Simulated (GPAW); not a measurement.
# Optical spectrum of NaH, level by level, part 2 of 2

How far do the settings move the optical read-outs of NaH?

GPAW 26.7.0; DFT, LDA, plane-wave PAW (GPAW data sets), scalar-relativistic, RPA, optical limit.

So far, electronic dielectric constant ε∞, mean over x, y and z (by symmetry where fewer were run): step 4 (dielectric function, RPA) 3.07.

## Step 8: Scissors of 1 eV

A scissors shift moves all empty bands up rigidly, as a cheap stand-in for the quasiparticle correction.

df.py

```python
from gpaw.response.df import DielectricFunction

df = DielectricFunction('full.gpw', frequencies={'type': 'nonlinear', 'domega0': 0.03, 'omega2': 8},
                        ecut=30,
                        eta=0.1,
                        nbands=21,
                        eshift=1,
                        txt='df.txt')
for direction in ['x']:
    df.get_dielectric_function(xc='RPA', direction=direction, filename=f'df_{direction}.csv')
```

Started as:

```bash
OMP_NUM_THREADS=1 python df.py
```

Numbers of over 12 decimals in the logs are rounded to 6 here.

The program printed:

```text
Using integrator: PointIntegrator
NonLinearFrequencyDescriptor(from 0.000 to 65.973 eV, 499 points)
Nonperiodic BCs:  [False False False]
Using integrator: PointIntegrator
NonLinearFrequencyDescriptor(from 0.000 to 65.973 eV, 499 points)
Nonperiodic BCs:  [False False False]

Calculating chi0 body with:
    Ground state adapter containing:
    Number of spins: 1
    Number of kpoints: 2744
    Number of irreducible kpoints: 104
    Number of completely occupied states: 4
    Number of partially occupied states: 4

    Linear response parametrization:
    q_c: [0.0, 0.0, 0.0]
[...]
Calculating chi0 optical extensions with:
    Ground state adapter containing:
    Number of spins: 1
    Number of kpoints: 2744
    Number of irreducible kpoints: 104
    Number of completely occupied states: 4
    Number of partially occupied states: 4

    Linear response parametrization:
    Number of frequency points: 499
    Planewave cutoff: 30.0
    Number of bands: 21
    Number of planewaves: 15
    Broadening (eta): 0.1
Integrating chi0 head and wings.

Symmetries of q_c:
    Direct symmetries (Uq -> q): 48
    Indirect symmetries (TUq -> q): 0
In total 48 allowed symmetries.

104 groups of equivalent kpoints. 96.209913% reduction.

Integral kind: spectral function wings
```

The job ended after 5.4 s (1 thread of Arm Neoverse V1, shared host; peak memory 0.17 GiB).

This step gave:

* electronic dielectric constant ε∞, mean over x, y and z (by symmetry where fewer were run): 2.782
* main peak of Im epsilon, first axis: 6.174 eV
* centre of weight of the strongest loss peak in the window: 11.70 eV

The Im ε has structure finer than the step of the table below, so its rows give means over 1 eV, whole bins alone (the curve runs from 0 to 29.9 eV). Peaks (eV: height): base run 5.2: 9.37, 6.5: 4.00; scissors of 1 eV 6.2: 9.41, 7.5: 4.04.

The runs together. Im ε against photon energy; means over each step:

| photon energy (eV) | base run | scissors of 1 eV |
| --- | --- | --- |
| 1 | 0.0142 | 0.00831 |
| 2 | 0.0368 | 0.0196 |
| 3 | 0.0969 | 0.0406 |
| 4 | 1.01 | 0.100 |
| 5 | 7.04 | 1.02 |
| 6 | 4.07 | 7.08 |
| 7 | 2.06 | 4.11 |
| 8 | 1.15 | 2.09 |
| 9 | 0.838 | 1.16 |
| 10 | 0.629 | 0.851 |
| 11 | 0.495 | 0.639 |
| 12 | 0.356 | 0.503 |
| 13 | 0.293 | 0.363 |
| 14 | 0.250 | 0.299 |
| 15 | 0.198 | 0.255 |
| 16 | 0.130 | 0.202 |
| 17 | 0.114 | 0.133 |
| 18 | 0.0774 | 0.116 |
| 19 | 0.0649 | 0.0790 |
| 20 | 0.0706 | 0.0666 |
| 21 | 0.132 | 0.0723 |
| 22 | 0.110 | 0.135 |
| 23 | 0.0900 | 0.112 |
| 24 | 0.0778 | 0.0918 |
| 25 | 0.0675 | 0.0791 |
| 26 | 0.0829 | 0.0688 |
| 27 | 0.135 | 0.0835 |
| 28 | 0.0945 | 0.134 |
| 29 | 0.0939 | 0.0954 |

ε∞ goes from 3.07 to 2.78, the main peak goes from 5.17 to 6.17 eV and the centre of weight of the strongest loss peak goes from 10.5 to 11.7 eV, at about the same cost with the bands' step included (this step alone took 5.4 s, against 5.4 s).

## Step 9: Fewer bands

Against step 4, at the same geometry, the band count changes.

How many empty bands does the window need?

df.py: that of step 8 with these lines changed.

```diff
@@ -5,4 +5,3 @@
                         eta=0.1,
-                        nbands=21,
-                        eshift=1,
+                        nbands=9,
                         txt='df.txt')
```

Started as:

```bash
OMP_NUM_THREADS=1 python df.py
```

The program printed:

```text
Using integrator: PointIntegrator
NonLinearFrequencyDescriptor(from 0.000 to 40.525 eV, 437 points)
Nonperiodic BCs:  [False False False]
Using integrator: PointIntegrator
NonLinearFrequencyDescriptor(from 0.000 to 40.525 eV, 437 points)
Nonperiodic BCs:  [False False False]

Calculating chi0 body with:
    Ground state adapter containing:
    Number of spins: 1
    Number of kpoints: 2744
    Number of irreducible kpoints: 104
    Number of completely occupied states: 4
    Number of partially occupied states: 4

    Linear response parametrization:
    q_c: [0.0, 0.0, 0.0]
[...]
Calculating chi0 optical extensions with:
    Ground state adapter containing:
    Number of spins: 1
    Number of kpoints: 2744
    Number of irreducible kpoints: 104
    Number of completely occupied states: 4
    Number of partially occupied states: 4

    Linear response parametrization:
    Number of frequency points: 437
    Planewave cutoff: 30.0
    Number of bands: 9
    Number of planewaves: 15
    Broadening (eta): 0.1
Integrating chi0 head and wings.

Symmetries of q_c:
    Direct symmetries (Uq -> q): 48
    Indirect symmetries (TUq -> q): 0
In total 48 allowed symmetries.

104 groups of equivalent kpoints. 96.209913% reduction.

Integral kind: spectral function wings
```

Wall time 3.5 s (1 thread); peak memory 0.17 GiB.

Numbers from this step:

| Item | Value |
| --- | --- |
| electronic dielectric constant ε∞, mean over x, y and z (by symmetry where fewer were run) | 3.024 |
| main peak of Im epsilon, first axis | 5.179 eV |

The runs together. The Im ε by photon energy; read off at these points:

| photon energy (eV) | base run | fewer bands |
| --- | --- | --- |
| 0.0 | 0 | 0 |
| 1.0 | 0.0140 | 0.0137 |
| 2.0 | 0.0357 | 0.0350 |
| 3.0 | 0.0901 | 0.0881 |
| 4.0 | 0.466 | 0.451 |
| 5.0 | 7.52 | 7.23 |
| 5.2 | 9.24 | 9.06 |
| 6.0 | 3.98 | 4.04 |
| 6.5 | 4.00 | 4.04 |
| 7.0 | 1.75 | 1.76 |
| 8.0 | 0.897 | 0.936 |
| 8.5 | 1.52 | 1.55 |
| 9.0 | 0.697 | 0.725 |
| 10.0 | 0.726 | 0.765 |
| 11.0 | 0.430 | 0.462 |
| 12.0 | 0.400 | - |
| 13.0 | 0.379 | - |
| 14.0 | 0.252 | - |
| 15.0 | 0.196 | - |
| 16.0 | 0.128 | - |
| 17.0 | 0.141 | - |
| 18.0 | 0.0655 | - |
| 19.0 | 0.0675 | - |
| 20.0 | 0.0755 | - |
| 21.0 | 0.140 | - |
| 22.0 | 0.0983 | - |
| 23.0 | 0.0866 | - |
| 24.0 | 0.0847 | - |
| 25.0 | 0.0853 | - |
| 26.0 | 0.0799 | - |
| 27.0 | 0.138 | - |
| 28.0 | 0.0880 | - |
| 29.0 | 0.0986 | - |

ε∞ goes from 3.07 to 3.02 and the main peak hardly moves (5.171 to 5.179 eV), at about the same cost with the bands' step included (this step alone took 3.5 s, against 5.4 s).

## Step 10: Cost and result

Missteps, static runs and runs along another axis are left out of this table.

Times include the step that made the bands; memory is that of the last step alone.

Times are for 1 thread of Arm Neoverse V1, shared host. Results by setting:

| no. | run | electronic dielectric constant ε∞, mean over x, y and z (by symmetry where fewer were run) | main peak of Im epsilon, first axis (eV) | time | memory (GiB) |
| --- | --- | --- | --- | --- | --- |
| 1 | dielectric function, RPA | 3.068 | 5.171 | 38 s | 0.17 |
| 2 | bootstrap kernel with scissors of 2 eV | 3.212 | 6.120 | 38 s | 0.17 |
| 3 | local-field cutoff, 100 eV | 3.058 | 5.172 | 38 s | 0.25 |
| 4 | scissors of 1 eV | 2.782 | 6.174 | 38 s | 0.17 |
| 5 | fewer bands | 3.024 | 5.179 | 36 s | 0.17 |

## Step 11: Results

```
electronic dielectric constant ε∞, mean over x, y and z (by symmetry where fewer were run) (RPA) : 3.07
main peak of Im epsilon, first axis                                                              : 5.17 eV
centre of weight of the strongest loss peak in the window, first axis                            : 10.5 eV
```

ε∞, missteps apart, moves most in “scissors of 1 eV” (-9 %), “bootstrap kernel with scissors of 2 eV” (+5 %) and “fewer bands” (-1 %). It changes by under 1 % in “local-field cutoff, 100 eV”. On the mesh the gap is 3.38 eV and the least direct gap 4.26 eV, so on this mesh the band edges lie at different points. Across the runs of step 10 the electronic dielectric constant ε∞, mean over x, y and z (by symmetry where fewer were run) runs from 2.78 (scissors of 1 eV) to 3.21 (bootstrap kernel with scissors of 2 eV). In the base spectrum excitons and phonon-assisted transitions are missing; LDA gaps are as a rule too small, which pulls the onset down and ε∞ up. Long-range and bootstrap kernels model the attraction of electron and hole only roughly. The sum runs over mesh points, so small or evenly spaced maxima can still be ripples of the mesh.

[Machine, clock and banner lines and Python warnings are left out of the logs.]

[Logs are printed without paths, hosts, clocks, repeated set-up lines and the standing remarks that a program may print on its own settings, such as how far it seeks lower states.]

[Hosts, paths, dates, database ids (printed as entryN), source tags and the programs' standing remarks are cut or masked in the printed files.]
